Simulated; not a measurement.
# Band gap of LiGaO2 (Pna2_1) from density functionals to GW, part 2 of 2

What gap does each level of theory give for LiGaO2 (Pna2_1), and in what time?

Density functionals, hybrids and G0W0, plane waves, PAW. Known limits of the many-body steps: finite bands, screening cutoff and k mesh; no spin-orbit coupling in G0W0; d shells not analysed.

So far. Step 5 (HSE06 on the 4×2×4 mesh): Over mesh and listed points the gap is 5.173 eV, direct, at k = Γ. HSE06 against LDA: 5.173 − 3.365 = +1.808 eV. The runs also differ in mesh (4×4×6 and 4×2×4), so how much of this comes from the functional alone is not known. Step 6 (PBE0 on the 4×2×4 mesh): Over mesh and listed points the gap is 5.893 eV, direct, at k = Γ. PBE0 against HSE06: 5.893 − 5.173 = +0.720 eV, with the same mesh, files and cutoff, and both edges at the same k points.

In doubt: masses and optical values from hybrid runs of this build are listed as unsure (step 8), which bears on the screening that GW takes from such a start.

## 7. G0W0@LDA, 4×2×4 mesh, 942 empty bands, screening to 180 eV, PAW set soft_1 files

G0W0 replaces the xc potential by a self-energy built once from the orbitals of the start. Levels are corrected in the window of bands that the input names, at points of the mesh.

This step: G0W0 on LDA, plane waves, PAW; PAW set soft_1.

input.yaml

```yaml
crystal:
  lattice:
    - [5.395, 0.0, 0.0]
    - [0.0, 6.367, 0.0]
    - [0.0, 0.0, 5.005]
  atoms:
    - { symbol: Li, position: [0.418, 0.128, 0.51] }
    - { symbol: Li, position: [0.582, 0.872, 0.01] }
    - { symbol: Li, position: [0.082, 0.628, 0.01] }
    - { symbol: Li, position: [0.918, 0.372, 0.51] }
    - { symbol: Ga, position: [0.08226, 0.12627, 0.0] }
    - { symbol: Ga, position: [0.91774, 0.87373, 0.5] }
    - { symbol: Ga, position: [0.41774, 0.62627, 0.5] }
    - { symbol: Ga, position: [0.58226, 0.37373, 0.0] }
    - { symbol: O, position: [0.0682, 0.1117, 0.3695] }
    - { symbol: O, position: [0.9318, 0.8883, 0.8695] }
    - { symbol: O, position: [0.4318, 0.6117, 0.8695] }
    - { symbol: O, position: [0.5682, 0.3883, 0.3695] }
    - { symbol: O, position: [0.4069, 0.1376, 0.8937] }
    - { symbol: O, position: [0.5931, 0.8624, 0.3937] }
    - { symbol: O, position: [0.0931, 0.6376, 0.3937] }
    - { symbol: O, position: [0.9069, 0.3624, 0.8937] }
kpoints:
  mp_grid: { grid: [4, 2, 4] }
hamiltonian:
  xc: lda
  pseudopotentials: { kind: paw, paw: { folder: soft_1 }, xc_functional: pbe }
scf:
  occupations: { method: fixed }
gw:
  n_empty_bands: 942
  ecut_chi: 180.0
  qp_bands: [v4, c4]
  qp_kpoints: band_edges
  screening: { model: contour_deformation }
```

Launch:

```console
$ dft run input.yaml --threads 3 --pin off --max-ram 92160MiB --backend cuda --events-out ev --progress --plain --runs-dir out --devices 1 --max-vram 13GiB
```

Numbers of over 12 decimals in the logs are rounded to 6 here.

Log:

```text
GPUs: using 1 of 1 available (devices: 1).
[...]
GPU FFT provider: cuFFT
GPU libraries: cuBLAS 13.8.2, cuFFT 12.4.0, cuSOLVER 12.3.4
Crystal: 16 atoms, lattice volume = 171.922 Å³
Basis set: ecut = 420 eV, 3371 PW (Γ)
Bands: 72, of which v1, the nominal top of the filled ones, is band 56 counted from 1 (55 counted from 0)
Symmetry: 4 space group operations
[...]
k-points: 18 of 32 (time reversal used)
[...]
0    60     12.4035    -7.6970    -4.2250   -13.2002  0.8230    13.7019    13.6815  root
[...]
17    57     11.0326   -10.5212    -4.2770   -16.2695  0.8092    12.5309    12.5040  root
    17    58     11.0326   -10.5212    -4.2770   -16.2695  0.8092    12.5309    12.5040  root
    17    59     11.1370   -10.5252    -4.2778   -16.2842  0.8080    12.6462    12.6183  root
    17    60     11.1370   -10.5252    -4.2778   -16.2842  0.8080    12.6462    12.6183  root
[key lines of the parts left out:]
SCF converged after 10 iterations
Free energy (F): -20090.020043 eV
Fermi energy:    4.344365 eV
```

Elapsed: 2.7 min, on 1 × NVIDIA H100 80GB HBM3 (shared by 6 runs) with 3 threads of AMD EPYC 7R13 (Zen 3), shared host; peak memory 4.9 GiB; 4.3 min of CPU time.

This step gave:

```
bands summed                                    : 998
RPA ε∞ on this mesh (eigenvalues)               : 3.190, 3.239, 3.266
plane waves in the screening matrix             : 929
G0W0 gap over the corrected points              : 5.613 eV
k of the valence top                            : 0, 0, 0
k of the conduction bottom                      : 0, 0, 0
starting gap on the mesh                        : 3.364 eV
Z at the valence top                            : 0.7657
Z at the conduction bottom                      : 0.8269
least direct G0W0 gap over the corrected points : 5.613 eV
```

Over all 18 irreducible mesh points the G0W0 gap is 5.613 eV, direct, at k = Γ. The LDA gap of this run on the mesh is 3.364 eV. The two states that bound the G0W0 gap lie that far apart at the start, so the correction of the gap is 5.613 − 3.364 = +2.249 eV.

## 8. G0W0@HSE06, 4×2×4 mesh, 942 empty bands, screening to 180 eV, PAW set soft_1 files

This step: G0W0 on HSE06, plane waves, PAW; PAW set soft_1.

Changes to input.yaml since step 7:

```diff
@@ -25,4 +25,4 @@
 hamiltonian:
-  xc: lda
-  pseudopotentials: { kind: paw, paw: { folder: soft_1 }, xc_functional: pbe }
+  xc: hse06
+  pseudopotentials: { kind: paw, paw: { folder: soft_1 } }
 scf:
```

Log:

```text
GPUs: using 1 of 1 available (devices: 1).
[...]
GPU FFT provider: cuFFT
GPU libraries: cuBLAS 13.8.2, cuFFT 12.4.0, cuSOLVER 12.3.4
Crystal: 16 atoms, lattice volume = 171.922 Å³
Basis set: ecut = 420 eV, 3371 PW (Γ)
Bands: 72, of which v1, the nominal top of the filled ones, is band 56 counted from 1 (55 counted from 0)
Symmetry: 4 space group operations
[...]
k-points: 18 of 32 (time reversal used)
[...]
0    59     12.7394   -10.9586    -4.0487   -16.0361  0.8404    13.7756    13.7682  root
     0    60     13.5857    -6.9995    -3.7765   -11.4357  0.8572    14.2483    14.2453  root
[...]
17    57     12.2723    -9.5265    -3.8310   -14.2265  0.8469    13.1464    13.1414  root
    17    58     12.2723    -9.5265    -3.8310   -14.2265  0.8469    13.1464    13.1414  root
    17    59     12.3826    -9.5334    -3.8273   -14.2402  0.8462    13.2672    13.2621  root
    17    60     12.3826    -9.5334    -3.8273   -14.2402  0.8462    13.2672    13.2621  root
[key lines of the parts left out:]
Free energy (F): -20503.977332 eV
Fermi energy:    3.519030 eV
```

Run time: 5.4 min. Hardware: 1 × NVIDIA H100 80GB HBM3 (shared by 6 runs) with 3 threads; peak memory 5.4 GiB.

This step gave:

* bands summed: 998
* RPA ε∞ on this mesh (eigenvalues): 2.600, 2.639, 2.652
* plane waves in the screening matrix: 929
* G0W0 gap over the corrected points: 6.467 eV
* k of the valence top: 0, 0, 0
* k of the conduction bottom: 0, 0, 0
* starting gap on the mesh: 5.173 eV
* Z at the valence top: 0.8050
* Z at the conduction bottom: 0.8600
* least direct G0W0 gap over the corrected points: 6.467 eV

Over all 18 irreducible mesh points the G0W0 gap is 6.467 eV, direct, at k = Γ. The HSE06 gap of this run on the mesh is 5.173 eV. The two states that bound the G0W0 gap lie that far apart at the start, so the correction of the gap is 6.467 − 5.173 = +1.294 eV. G0W0@HSE06 against G0W0@LDA with 998 bands: 6.467 − 5.613 = +0.854 eV, with the same mesh, files and cutoffs, and both edges at the same k points.

## 9. G0W0@r2SCAN, 4×2×4 mesh, 942 empty bands, screening to 180 eV, PAW set soft_1 files

This step: G0W0 on r2SCAN, plane waves, PAW; PAW set soft_1.

Changes to input.yaml since step 8:

```diff
@@ -25,3 +25,3 @@
 hamiltonian:
-  xc: hse06
+  xc: r2scan
   pseudopotentials: { kind: paw, paw: { folder: soft_1 } }
```

Log:

```text
GPUs: using 1 of 1 available (devices: 1).
[...]
GPU FFT provider: cuFFT
GPU libraries: cuBLAS 13.8.2, cuFFT 12.4.0, cuSOLVER 12.3.4
Crystal: 16 atoms, lattice volume = 171.922 Å³
Basis set: ecut = 500 eV, 4363 PW (Γ), exchange–correlation on 160×192×160 points (64 copies of the dense FFT grid, shifted against one another)
Bands: 72, of which v1, the nominal top of the filled ones, is band 56 counted from 1 (55 counted from 0)
[...]
0    60     13.2471    -7.3114    -3.9472   -12.0873  0.8392    14.0821    14.0757  root
[...]
17    57     11.8425   -10.0124    -4.0225   -15.1652  0.8276    12.9849    12.9729  root
    17    58     11.8425   -10.0124    -4.0225   -15.1652  0.8276    12.9849    12.9729  root
    17    59     11.9480   -10.0468    -4.0212   -15.2153  0.8265    13.1078    13.0952  root
    17    60     11.9480   -10.0468    -4.0212   -15.2153  0.8265    13.1078    13.0952  root
[key lines of the parts left out:]
SCF converged after 10 iterations
Free energy (F): -20544.924490 eV
Fermi energy:    4.304519 eV
```

It took 2.6 min on 1 × NVIDIA H100 80GB HBM3 (shared by 6 runs) with 3 threads; peak memory 5.4 GiB; 4.3 min of CPU time.

This step gave:

* bands summed: 998
* RPA ε∞ on this mesh (eigenvalues): 2.850, 2.892, 2.914
* plane waves in the screening matrix: 929
* G0W0 gap over the corrected points: 5.958 eV
* k of the valence top: 0, 0, 0
* k of the conduction bottom: 0, 0, 0
* starting gap on the mesh: 4.051 eV
* Z at the valence top: 0.7843
* Z at the conduction bottom: 0.8437
* least direct G0W0 gap over the corrected points: 5.958 eV

Over all 18 irreducible mesh points the G0W0 gap is 5.958 eV, direct, at k = Γ. The r2SCAN gap of this run on the mesh is 4.051 eV. The two states that bound the G0W0 gap lie that far apart at the start, so the correction of the gap is 5.958 − 4.051 = +1.907 eV. G0W0@r2SCAN against G0W0@HSE06 with 998 bands: 5.958 − 6.467 = −0.509 eV. The runs also differ in plane-wave cutoff (420 eV and 500 eV), so how much of this comes from the start alone is not known.

## 10. Gap and time by level

Each gap is the least one over the points named; times are wall times on shared hosts, not benchmarks. A G0W0 time includes the run's own self-consistent start. Runs with listed points see these and the mesh alone, so an edge that moves elsewhere is missed. Rows marked * are further runs, not shown as steps, whose inputs differ from the G0W0 step on the same start in the columns given; solver thresholds can differ too.

```tsv
level	mesh	files, cutoff	bands summed, screening	points	gap (eV)	valence top	conduction bottom	least direct gap (eV)	time
LDA	4×4×6	soft_1 PAW, 420 eV	-	mesh and path	3.365	Γ	Γ	3.365	14 s
LDA+SOC	4×4×6	soft_1 PAW, 420 eV	-	mesh and listed points	3.362	Γ	Γ	3.362	16 s
r2SCAN	4×4×6	soft_1 PAW, 500 eV	-	mesh and listed points	4.051	Γ	Γ	4.051	16 s
HSE06	4×2×4	soft_1 PAW, 420 eV	-	mesh and listed points	5.173	Γ	Γ	5.173	55 s
PBE0	4×2×4	soft_1 PAW, 420 eV	-	mesh and listed points	5.893	Γ	Γ	5.893	61 s
G0W0@LDA*	4×2×4	soft_1 PAW, 420 eV	210, 54 eV	all 18 irreducible mesh points	5.440	Γ	Γ	5.440	31 s
G0W0@LDA*	4×2×4	soft_1 PAW, 420 eV	494, 108 eV	all 18 irreducible mesh points	5.499	Γ	Γ	5.499	40 s
G0W0@LDA	4×2×4	soft_1 PAW, 420 eV	998, 180 eV	all 18 irreducible mesh points	5.613	Γ	Γ	5.613	2.7 min
G0W0@LDA*	2×2×2	soft_1 PAW, 420 eV	494, 108 eV	all 8 irreducible mesh points	5.502	Γ	Γ	5.502	15 s
G0W0@HSE06	4×2×4	soft_1 PAW, 420 eV	998, 180 eV	all 18 irreducible mesh points	6.467	Γ	Γ	6.467	5.4 min
G0W0@r2SCAN	4×2×4	soft_1 PAW, 500 eV	998, 180 eV	all 18 irreducible mesh points	5.958	Γ	Γ	5.958	2.6 min
```

## 11. Results

```yaml
lda_over_mesh_and_path: 3.365 eV
lda_soc_over_mesh_and_listed_points: 3.362 eV
r2scan_over_mesh_and_listed_points: 4.051 eV
hse06_over_mesh_and_listed_points: 5.173 eV
pbe0_over_mesh_and_listed_points: 5.893 eV
g0w0_lda_998_bands_4x2x4_over_all_18_irreducible_mesh_points: 5.613 eV
g0w0_hse06_over_all_18_irreducible_mesh_points: 6.467 eV
g0w0_r2scan_over_all_18_irreducible_mesh_points: 5.958 eV
known_limits: finite bands, screening cutoff and k mesh; no spin-orbit coupling in G0W0; d shells not analysed
```

**Reading.** The rows run from 3.362 eV (LDA+SOC) to 6.467 eV (G0W0@HSE06). They differ in mesh, plane-wave cutoff, bands and screening cutoff of G0W0 and the points over which the gap was sought as well as in level, so only pairs that share these are like for like. LDA+SOC against LDA: 3.362 − 3.365 = −0.003 eV, with the same mesh, set of files (read in its fully relativistic form for the spin-orbit run) and cutoff, and both edges at the same k points. The spin-orbit run sees mesh and listed points alone, so its gap is an upper bound: the coupling can move an edge off these points, the more so as this crystal has no centre of inversion, and the change over the zone, its sign included where it is small, is not known. PBE0 against HSE06: 5.893 − 5.173 = +0.720 eV, with the same mesh, files and cutoff, and both edges at the same k points. G0W0@HSE06 against G0W0@LDA with 998 bands: 6.467 − 5.613 = +0.854 eV, with the same mesh, files and cutoffs, and both edges at the same k points. G0W0@LDA (998 bands, 4×2×4) moves the gap of its own start on the mesh by 5.613 − 3.364 = +2.249 eV, between the same two levels. Both edges that LDA shows over mesh and path lie at k points where levels were corrected. Levels at other points were not corrected, so a lower G0W0 gap elsewhere in the zone is not ruled out. G0W0@HSE06 moves the gap of its own start on the mesh by 6.467 − 5.173 = +1.294 eV, between the same two levels. Both edges that HSE06 shows over mesh and listed points lie at k points where levels were corrected. Levels at other points were not corrected, so a lower G0W0 gap elsewhere in the zone is not ruled out. G0W0@r2SCAN moves the gap of its own start on the mesh by 5.958 − 4.051 = +1.907 eV, between the same two levels. Both edges that r2SCAN shows over mesh and listed points lie at k points where levels were corrected. Levels at other points were not corrected, so a lower G0W0 gap elsewhere in the zone is not ruled out. What spin-orbit coupling does to the G0W0 levels was not computed, so no sum with the G0W0 gap is formed. For G0W0@LDA: from 210 bands and 54 eV to 998 bands and 180 eV the gap moves by 5.613 − 5.440 = +0.173 eV (rung by rung 5.440, 5.499, 5.613 eV); bands and screening cutoff rise together, so their parts are not told apart. A line in one over the bands through the two highest rungs gives 5.613 + (5.613 − 5.499) × 494 / (998 − 494) = 5.725 eV, and through the pair below 5.499 + (5.499 − 5.440) × 210 / (494 − 210) = 5.543 eV. The two differ by 0.182 eV, not under the 0.030 eV asked, so the law does not hold well over these rungs and the limit is not known. The other G0W0 rows are shown at one basis each (998 bands), so their distance from the limit is not known here. With the 2×2×2 mesh in place of the 4×2×4 mesh and all else as in the G0W0@LDA row with 494 bands, the gap differs by 5.502 − 5.499 = +0.003 eV, and that of the start by 3.363 − 3.364 = −0.001 eV. The G0W0 runs are scalar-relativistic. One-shot GW is known to converge slowly in bands for compounds with shallow d shells. The cell holds Ga; the filling of the d shell and its place against the gap were not analysed here. G0W0@LDA runs of this series with other atomic data on the same mesh, not shown as steps, give 5.701 eV (hard PAW, 1020 eV, 1469 bands, screening to 234 eV); where bands and cutoffs differ too, the part of the files is not isolated.

[Paths, hosts, dates, memory and timing lines, banners, echoed tables and standing remarks are left out of the program output.]

[Logs are printed without paths, hosts, clocks, repeated set-up lines and the standing remarks that a program may print on its own settings, such as how far it seeks lower states.]

[Runs of the session that timed out or met a known fault of the program may be left out.]

[Cells called generated may have been cut or substituted from an entry of the Crystallography Open Database or the Materials Project.]

[Hosts, paths, dates, database ids (printed as entryN), source tags and the programs' standing remarks are cut or masked in the printed files.]

[Where an RPA ε∞ is given, it is that of the G0W0 mesh and is not shown converged in it. Names of k-points follow the symmetry that the program found, which can be lower than the space group named. Band edges on a path are those of the sampled points; other points can move an edge, and change direct to indirect where valleys lie close.]

[Hybrid gaps are those of their k-mesh and are not shown converged in it.]
